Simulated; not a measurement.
# Optical spectrum of MnCl2 (model structure), level by level

How far do the settings move the optical read-outs of MnCl2 (model structure)? The structure is a model built here, which may or may not match a known phase.

Method: DFT, PBE+U, plane-wave PAW, default files, scalar-relativistic, independent-particle optical response without local fields.

**1. The structure**

The cell holds 3 atoms: 1 Mn and 2 Cl. Its edges and angles: a = 3.543 Å, b = 3.543 Å, c = 29.303 Å, α = 90.0°, β = 90.0°, γ = 60.0°. All Br replaced by Cl in a single layer of MnBr2. Vacuum lies along c. The height across the vacuum is the one that the program set for its solve, not the one typed.

**2. Relaxation**

Spectra hang on bond lengths, so the cell is first brought to its minimum.

This step: DFT, PBE+U, plane-wave PAW, default files, scalar-relativistic, relaxation.

File input.yaml:

```yaml
crystal:
  lattice:
    - [3.54327668, 0.0, 0.0]
    - [1.77163834, 3.06856762, 0.0]
    - [0.0, 0.0, 19.00877751]
  atoms:
    - { symbol: Mn, position: [0.0, 0.0, 0.5], spin: 4.0 }
    - { symbol: Cl, position: [0.66666667, 0.66666667, 0.42762389] }
    - { symbol: Cl, position: [0.33333333, 0.33333333, 0.57237611] }
  periodic: [true, true, false]
magnetization:
  spin_polarized: true
kpoints:
  mp_grid: { grid: [9, 9, 1] }
scf:
  occupations: { method: fermi_dirac, width: 0.05 }
hamiltonian:
  xc: pbe
  pseudopotentials: { kind: paw }
  hubbard: [{ species: Mn, l: d, u_eff: 3.9 }]
output:
  forces: true
  stress: true
relax:
  f_tol: 0.02
  max_steps: 50
  cell: {}
```

The run is started by

```console
$ dft run input.yaml --threads 4 --pin off --max-ram 8192MiB --backend cpu --events-out ev --progress --plain --runs-dir out
```

Numbers of over 12 decimals in the logs are rounded to 6 here.

The program printed:

```text
[...]
F+E_penalty+E_count = -6060.53195686 eV   max|allowed force component| = 8.194e-4 eV/Å   (the final SCF, on the basis selected at the relaxed cell)
  cell:  # Å, volume = 360.1722 Å³
    - [3.767322, 0, 0]
    - [1.883661, 3.262597, 0]
    - [0, 0, 29.303125]
  atoms:
    - { symbol: Mn, position: [0, 0, 0.324347] }
    - { symbol: Cl, position: [0.666667, 0.666667, 0.276787] }
    - { symbol: Cl, position: [0.333333, 0.333333, 0.371907] }
[key lines of the parts left out:]
SCF converged after 8 iterations
Magnetization: 5.0000 μB (17.0000 up, 12.0000 down)
Free energy (F): -6060.531957 eV
Fermi energy:    -5.310626 eV
P = ½ c Tr σ = 0.0230 N/m
```

Wall time 22 s (4 threads of Intel Xeon Platinum 8488C (Sapphire Rapids), shared host); peak memory 0.93 GiB.

With the open boundary the program solves in a cell lengthened to 29.3 Å along the normal; volumes below are of that cell.

Relaxation path:

```
step  energy less that of the first step (eV)  largest force component (eV/Å)  volume (Å³)
   1                                   0.0000                          0.9145       318.61
   2                                  -0.1902                          0.1315       335.11
   3                                  -0.2344                          0.0130       353.50
   4                                  -0.2372                          0.0005       360.17
  5*                                  -0.2389                          0.0008       360.17
  5*                                  -0.2389                          0.0008       360.17
```

Relaxation steps marked * repeat the geometry before them on a plane-wave basis chosen anew for their cell, so energy and pressure can jump there.

Forces are held to the 12 operations that the run works with; a distortion that breaks them can't arise in this run.

| cell as run | before | after | change |
| --- | --- | --- | --- |
| a (Å) | 3.543 | 3.767 | +6.3 % |
| b (Å) | 3.543 | 3.767 | +6.3 % |

The atoms that moved most (Å, along periodic axes as changes of fractional coordinates times the final cell, across vacuum about the mean position):

```
atom     dx     dy      dz  length
 Cl3  0.000  0.000   0.018   0.018
 Cl2  0.000  0.000  -0.018   0.018
```

The relaxed structure:

```
Mn Cl
1.0
     3.76732    0.00000    0.00000
     1.88366    3.26260    0.00000
     0.00000    0.00000   29.30313
Mn Cl
1 2
Direct
  0.00000 0.00000 0.32435
  0.66667 0.66667 0.27679
  0.33333 0.33333 0.37191
```

The relaxation ends with a largest force component of 8.2e-4 eV/Å.

**3. Spectrum**

The spectrum is a sum over vertical transitions between filled and empty bands at the fixed density, so many empty bands are needed.

This step: DFT, PBE+U, plane-wave PAW, default files, scalar-relativistic, independent-particle optical response without local fields.

File input.yaml:

```yaml
crystal:
  lattice:
    - [3.7673224558, 0.0, 0.0]
    - [1.8836612279, 3.262596951, 0.0]
    - [0.0, 0.0, 17.79]
  atoms:
    - { symbol: Mn, position: [0.0, 0.0, 0.5], spin: 4.0 }
    - { symbol: Cl, position: [0.6666666667, 0.6666666667, 0.4216606941] }
    - { symbol: Cl, position: [0.3333333333, 0.3333333333, 0.5783393059] }
magnetization:
  spin_polarized: true
kpoints:
  mp_grid: { grid: [8, 8, 1] }
scf:
  occupations: { method: gaussian, width: 0.02 }
hamiltonian:
  xc: pbe
  pseudopotentials: { kind: paw }
  hubbard: [{ species: Mn, l: d, u_eff: 3.9 }]
output:
  optics:
    e_range: [0, 15]
    de: 0.05
    sigma: 0.15
    nscf_kmesh: { grid: [15, 15, 1] }
    bands: { spectra_wanted_up_to: 15 }
```

The program printed:

```text
[...]
Crystal: 3 atoms, lattice volume = 218.661 Å³
Basis set: ecut = 420 eV, 4283 PW (Γ)
Bands: 21, of which v1, the nominal top of the filled ones, is band 15 counted from 1 (14 counted from 0)
[...]
k-points: 10 of 64
[...]
SCF 1 converged in 15 iterations: F = -6060.531978 eV  dr2 = 7.18e-13
[...]
SCF converged after 15 iterations
Magnetization: 5.0000 μB (17.0000 up, 12.0000 down)
[...]
Free energy (F): -6060.531978 eV
[...]
Fermi energy:    -1.757261 eV
[...]
(head of the table of spectra)
# eps_inf(xx yy zz) = 1.883602 1.883602 1.781551
# eps_inf_bands = all
# eps_inf_summed_bands(xx yy zz) = 1.862445 1.862445 1.759982
# eps_inf_completed(xx yy zz) = 1.883602 1.883602 1.781551
# k_sum = mesh_cells
# eps2_relative_error = 0.0080
# eps_inf_relative_error = 0.0042
# f_sum_n_eff(xx yy zz) = 16.260602 16.260602 16.198140 of n_electrons = 29.000000
# f_sum_n_eff_momentum_only(xx yy zz) = 17.815176 17.815176 17.695017
# n_bands = 55
# n_bands_set_by = photon_energy
# valid_up_to_ev = 20.269833
# evaluated_top_ev = 103.750000
# all_electron_strengths = true
# band_completion = completed
# lanczos_steps = 8
# wanted_up_to_ev = 15.000000
# change_inside_cells = 0.0004 (estimated)
```

The job ended after 25 s (4 threads; peak memory 1.4 GiB).

This step gave:

| Quantity | Value |
| --- | --- |
| magnetization | 5 μB |
| absolute magnetization | 5.000 μB |
| site moments | 4.526, 0.05834, 0.05834 μB |
| static polarisability along x | 1.251 Å |
| onset (0.5 % absorbance, or the direct gap if higher) | 5.301 eV |
| strongest absorbance peak | 12.00 eV |
| peak absorbance | 12.79 % |
| least direct gap on the mesh | 4.375 eV |
| bands summed | 55 |
| spectra valid up to | 20.27 eV |
| program's estimate of the k-sum error in Im epsilon | 0.8 % |
| electrons in the f-sum | 16.26 |

The absorbance of the free sheet, E ∥ x or y has structure finer than the step of the table below, so its rows give means over 0.25 eV, whole bins alone (the curve runs from 0 to 15 eV). Peaks (eV: height): 6.100: 9.64, 7.000: 12.5, 9.000: 12.4, 9.850: 11.8, 12.000: 12.8, 12.900: 11.4.

The absorbance of the free sheet, E ∥ x or y by photon energy; means over each step:

| photon energy (eV) | absorbance of the free sheet, E ∥ x or y (%) |
| --- | --- |
| 4.00 | 1.3e-5 |
| 4.25 | 0.00204 |
| 4.50 | 0.0199 |
| 4.75 | 0.0501 |
| 5.00 | 0.0832 |
| 5.25 | 0.424 |
| 5.50 | 3.35 |
| 5.75 | 5.16 |
| 6.00 | 8.39 |
| 6.25 | 8.11 |
| 6.50 | 6.64 |
| 6.75 | 8.13 |
| 7.00 | 11.9 |
| 7.25 | 10.3 |
| 7.50 | 9.91 |
| 7.75 | 7.81 |
| 8.00 | 7.41 |
| 8.25 | 7.70 |
| 8.50 | 7.85 |
| 8.75 | 10.6 |
| 9.00 | 12.1 |
| 9.25 | 10.4 |
| 9.50 | 9.60 |
| 9.75 | 11.1 |
| 10.00 | 10.9 |
| 10.25 | 10.3 |
| 10.50 | 9.30 |
| 10.75 | 9.43 |
| 11.00 | 10.3 |
| 11.25 | 10.6 |
| 11.50 | 10.6 |
| 11.75 | 11.3 |
| 12.00 | 12.5 |
| 12.25 | 10.6 |
| 12.50 | 8.73 |
| 12.75 | 10.1 |
| 13.00 | 10.5 |
| 13.25 | 8.51 |
| 13.50 | 8.51 |
| 13.75 | 7.47 |
| 14.00 | 5.79 |
| 14.25 | 4.94 |
| 14.50 | 4.60 |
| 14.75 | 4.98 |

**4. Functional PBEsol**

The cell stays as it is, so only the potential changes with the functional.

This step: DFT, PBEsol+U, plane-wave PAW, default files, scalar-relativistic, independent-particle optical response without local fields.

Edit input.yaml of step 3 so:

```diff
@@ -16,3 +16,3 @@
 hamiltonian:
-  xc: pbe
+  xc: pbesol
   pseudopotentials: { kind: paw }
```

The program printed:

```text
[...]
Crystal: 3 atoms, lattice volume = 218.661 Å³
Basis set: ecut = 420 eV, 4283 PW (Γ)
Bands: 21, of which v1, the nominal top of the filled ones, is band 15 counted from 1 (14 counted from 0)
[...]
k-points: 10 of 64
[...]
SCF 1 converged in 15 iterations: F = -5992.722591 eV  dr2 = 8.47e-13
[...]
SCF converged after 15 iterations
Magnetization: 5.0000 μB (17.0000 up, 12.0000 down)
[...]
Free energy (F): -5992.722591 eV
[...]
Fermi energy:    -1.802844 eV
[...]
(head of the table of spectra)
# eps_inf(xx yy zz) = 1.909082 1.909082 1.795457
# eps_inf_bands = all
# eps_inf_summed_bands(xx yy zz) = 1.887951 1.887951 1.773943
# eps_inf_completed(xx yy zz) = 1.909082 1.909082 1.795457
# k_sum = mesh_cells
# eps2_relative_error = 0.0089
# eps_inf_relative_error = 0.0041
# f_sum_n_eff(xx yy zz) = 16.286019 16.286019 16.228607 of n_electrons = 29.000000
# f_sum_n_eff_momentum_only(xx yy zz) = 17.862094 17.862094 17.748047
# n_bands = 55
# n_bands_set_by = photon_energy
# valid_up_to_ev = 20.286595
# evaluated_top_ev = 103.550000
# all_electron_strengths = true
# band_completion = completed
# lanczos_steps = 8
# wanted_up_to_ev = 15.000000
# change_inside_cells = 0.0004 (estimated)
```

Elapsed: 25 s, on 4 threads; peak memory 1.4 GiB.

Numbers from this step:

| Item | Value |
| --- | --- |
| site moments | 4.518, 0.05590, 0.05590 μB |
| static polarisability along x | 1.287 Å |
| onset (0.5 % absorbance, or the direct gap if higher) | 5.223 eV |
| strongest absorbance peak | 6.871 eV |
| peak absorbance | 12.57 % |
| least direct gap on the mesh | 4.269 eV |
| spectra valid up to | 20.29 eV |
| program's estimate of the k-sum error in Im epsilon | 0.89 % |
| electrons in the f-sum | 16.29 |

The absorbance of the free sheet has structure finer than the step of the table below, so its rows give means over 0.25 eV, whole bins alone (the curve runs from 0 to 15 eV). Peaks (eV: height): base run 6.100: 9.64, 7.000: 12.5, 9.000: 12.4, 9.850: 11.8, 12.000: 12.8, 12.900: 11.4; functional PBEsol 6.050: 9.83, 6.850: 12.5, 8.850: 12.2, 9.750: 11.5, 11.900: 12.3, 12.850: 10.9.

The runs together. Table of absorbance of the free sheet by photon energy; means over each step:

```
photon energy (eV)  base run (%)  functional PBEsol (%)
              4.00        1.3e-5                 1.7e-4
              4.25       0.00204                0.00702
              4.50        0.0199                 0.0329
              4.75        0.0501                 0.0643
              5.00        0.0832                  0.107
              5.25         0.424                  0.949
              5.50          3.35                   4.39
              5.75          5.16                   5.71
              6.00          8.39                   9.08
              6.25          8.11                   7.80
              6.50          6.64                   6.96
              6.75          8.13                   10.7
              7.00          11.9                   11.5
              7.25          10.3                   10.4
              7.50          9.91                   9.37
              7.75          7.81                   7.28
              8.00          7.41                   7.51
              8.25          7.70                   7.91
              8.50          7.85                   8.86
              8.75          10.6                   11.8
              9.00          12.1                   11.5
              9.25          10.4                   9.95
              9.50          9.60                   10.5
              9.75          11.1                   11.3
             10.00          10.9                   10.2
             10.25          10.3                   10.0
             10.50          9.30                   9.21
             10.75          9.43                   9.77
             11.00          10.3                   10.8
             11.25          10.6                   10.5
             11.50          10.6                   10.8
             11.75          11.3                   11.6
             12.00          12.5                   11.9
             12.25          10.6                   9.89
             12.50          8.73                   8.44
             12.75          10.1                   10.3
             13.00          10.5                   9.83
             13.25          8.51                   8.30
             13.50          8.51                   8.17
             13.75          7.47                   7.00
             14.00          5.79                   5.34
             14.25          4.94                   4.80
             14.50          4.60                   4.68
             14.75          4.98                   4.93
```

The static polarisability goes from 1.25 to 1.29 Å, the least direct gap goes from 4.38 to 4.27 eV, the onset goes from 5.30 to 5.22 eV and the strongest peak, at 12.0 eV before, now lies at 6.87 eV (another peak of like height takes the lead), at about the same cost.

**5. Scissors of 0.8 eV**

A scissors shift moves all empty bands up rigidly, as a cheap stand-in for the quasiparticle correction.

This step: DFT, PBE+U, plane-wave PAW, default files, scalar-relativistic, independent-particle optical response without local fields.

Edit input.yaml of step 4 so:

```diff
@@ -16,3 +16,3 @@
 hamiltonian:
-  xc: pbesol
+  xc: pbe
   pseudopotentials: { kind: paw }
@@ -24,2 +24,3 @@
     sigma: 0.15
+    scissors: 0.8
     nscf_kmesh: { grid: [15, 15, 1] }
```

The program printed:

```text
[...]
Crystal: 3 atoms, lattice volume = 218.661 Å³
Basis set: ecut = 420 eV, 4283 PW (Γ)
Bands: 21, of which v1, the nominal top of the filled ones, is band 15 counted from 1 (14 counted from 0)
[...]
k-points: 10 of 64
[...]
SCF 1 converged in 15 iterations: F = -6060.531978 eV  dr2 = 7.18e-13
[...]
SCF converged after 15 iterations
Magnetization: 5.0000 μB (17.0000 up, 12.0000 down)
[...]
Free energy (F): -6060.531978 eV
[...]
Fermi energy:    -1.757261 eV
[...]
(head of the table of spectra)
# eps_inf(xx yy zz) = 1.810447 1.810447 1.721340
# eps_inf_bands = all
# eps_inf_summed_bands(xx yy zz) = 1.788015 1.788015 1.698403
# eps_inf_completed(xx yy zz) = 1.810447 1.810447 1.721340
# k_sum = mesh_cells
# eps2_relative_error = 0.0080
# eps_inf_relative_error = 0.0040
# f_sum_n_eff(xx yy zz) = 16.092417 16.092417 16.019754 of n_electrons = 29.000000
# f_sum_n_eff_momentum_only(xx yy zz) = 17.560529 17.560529 17.429199
# n_bands = 52
# n_bands_set_by = photon_energy
# valid_up_to_ev = 19.912848
# evaluated_top_ev = 104.100000
# all_electron_strengths = true
# band_completion = completed
# lanczos_steps = 9
# wanted_up_to_ev = 15.000000
# change_inside_cells = 0.0004 (estimated)
```

Elapsed: 25 s, on 4 threads; peak memory 1.4 GiB.

This step gave:

```
site moments                                          : 4.526, 0.05834, 0.05834 μB
static polarisability along x                         : 1.147 Å
onset (0.5 % absorbance, or the direct gap if higher) : 6.089 eV
strongest absorbance peak                             : 7.793 eV
peak absorbance                                       : 13.76 %
least direct gap on the mesh                          : 5.175 eV
bands summed                                          : 52
spectra valid up to                                   : 19.91 eV
program's estimate of the k-sum error in Im epsilon   : 0.8 %
electrons in the f-sum                                : 16.09
```

The absorbance of the free sheet has structure finer than the step of the table below, so its rows give means over 0.5 eV, whole bins alone (the curve runs from 0 to 15 eV). Peaks (eV: height): base run 6.10: 9.64, 7.00: 12.5, 9.00: 12.4, 9.85: 11.8, 12.00: 12.8, 12.90: 11.4; scissors of 0.8 eV 6.90: 10.8, 7.80: 13.8, 9.80: 13.3, 10.65: 12.6, 12.80: 13.5, 13.70: 12.0.

The runs together. The absorbance of the free sheet by photon energy; means over each step:

```
photon energy (eV)  base run (%)  scissors of 0.8 eV (%)
               4.0        1.1e-4                       0
               4.5        0.0214                       0
               5.0        0.0958                 0.00296
               5.5          3.09                  0.0514
               6.0          7.74                   0.592
               6.5          6.94                    5.65
               7.0          10.8                    9.20
               7.5          9.52                    8.95
               8.0          7.50                    12.0
               8.5          8.32                    9.21
               9.0          11.6                    8.23
               9.5          9.89                    10.7
              10.0          10.9                    11.7
              10.5          9.49                    11.4
              11.0          10.3                    11.1
              11.5          10.7                    10.1
              12.0          12.0                    11.2
              12.5          9.17                    11.9
              13.0          10.2                    11.7
              13.5          8.31                    10.3
              14.0          5.91                    9.57
              14.5          4.71                    8.08
```

The static polarisability goes from 1.25 to 1.15 Å, the least direct gap goes from 4.38 to 5.18 eV, the onset goes from 5.30 to 6.09 eV and the strongest peak, at 12.0 eV before, now lies at 7.79 eV, at about the same cost.

**6. Cost and result**

Times are for 4 threads of Intel Xeon Platinum 8488C (Sapphire Rapids), shared host. The series side by side:

```
no.                 run  strongest absorbance peak (eV)  static polarisability along x (Å)  least direct gap on the mesh (eV)  onset (0.5 % absorbance, or the direct gap if higher) (eV)  time  memory (GiB)
  1            spectrum                           12.00                              1.251                              4.375                                                       5.301  25 s           1.4
  2   functional PBEsol                           6.871                              1.287                              4.269                                                       5.223  25 s           1.4
  3  scissors of 0.8 eV                           7.793                              1.147                              5.175                                                       6.089  25 s           1.4
```

**7. Summary of results**

- static polarisability along x: 1.25 Å
- onset (0.5 % absorbance, or the direct gap if higher): 5.30 eV
- strongest absorbance peak: 12.0 eV
- peak absorbance: 12.8 %

**Reading.** The static polarisability moves most in “scissors of 0.8 eV” (-8 %) and “functional PBEsol” (+3 %). The absorbance passes 0.5 % only at 5.30 eV, 0.93 eV above the least direct gap: the lowest transitions are weak or forbidden for this polarisation, or few states take part. Excitons and phonon-assisted transitions are missing, and so are local fields. In the base run ε includes the program's bounded estimate of what the bands above those summed add. The magnetic state comes from one start and need not be the lowest. In the base run the cell is 17.8 Å high, and the in-plane polarisability is (ε − 1) times that height over 4π; a run in another cell uses its own height.

[Logs are printed without paths, hosts, clocks, repeated set-up lines and the standing remarks that a program may print on its own settings, such as how far it seeks lower states.]

[Hosts, paths, dates, database ids (printed as entryN), source tags and the programs' standing remarks are cut or masked in the printed files.]
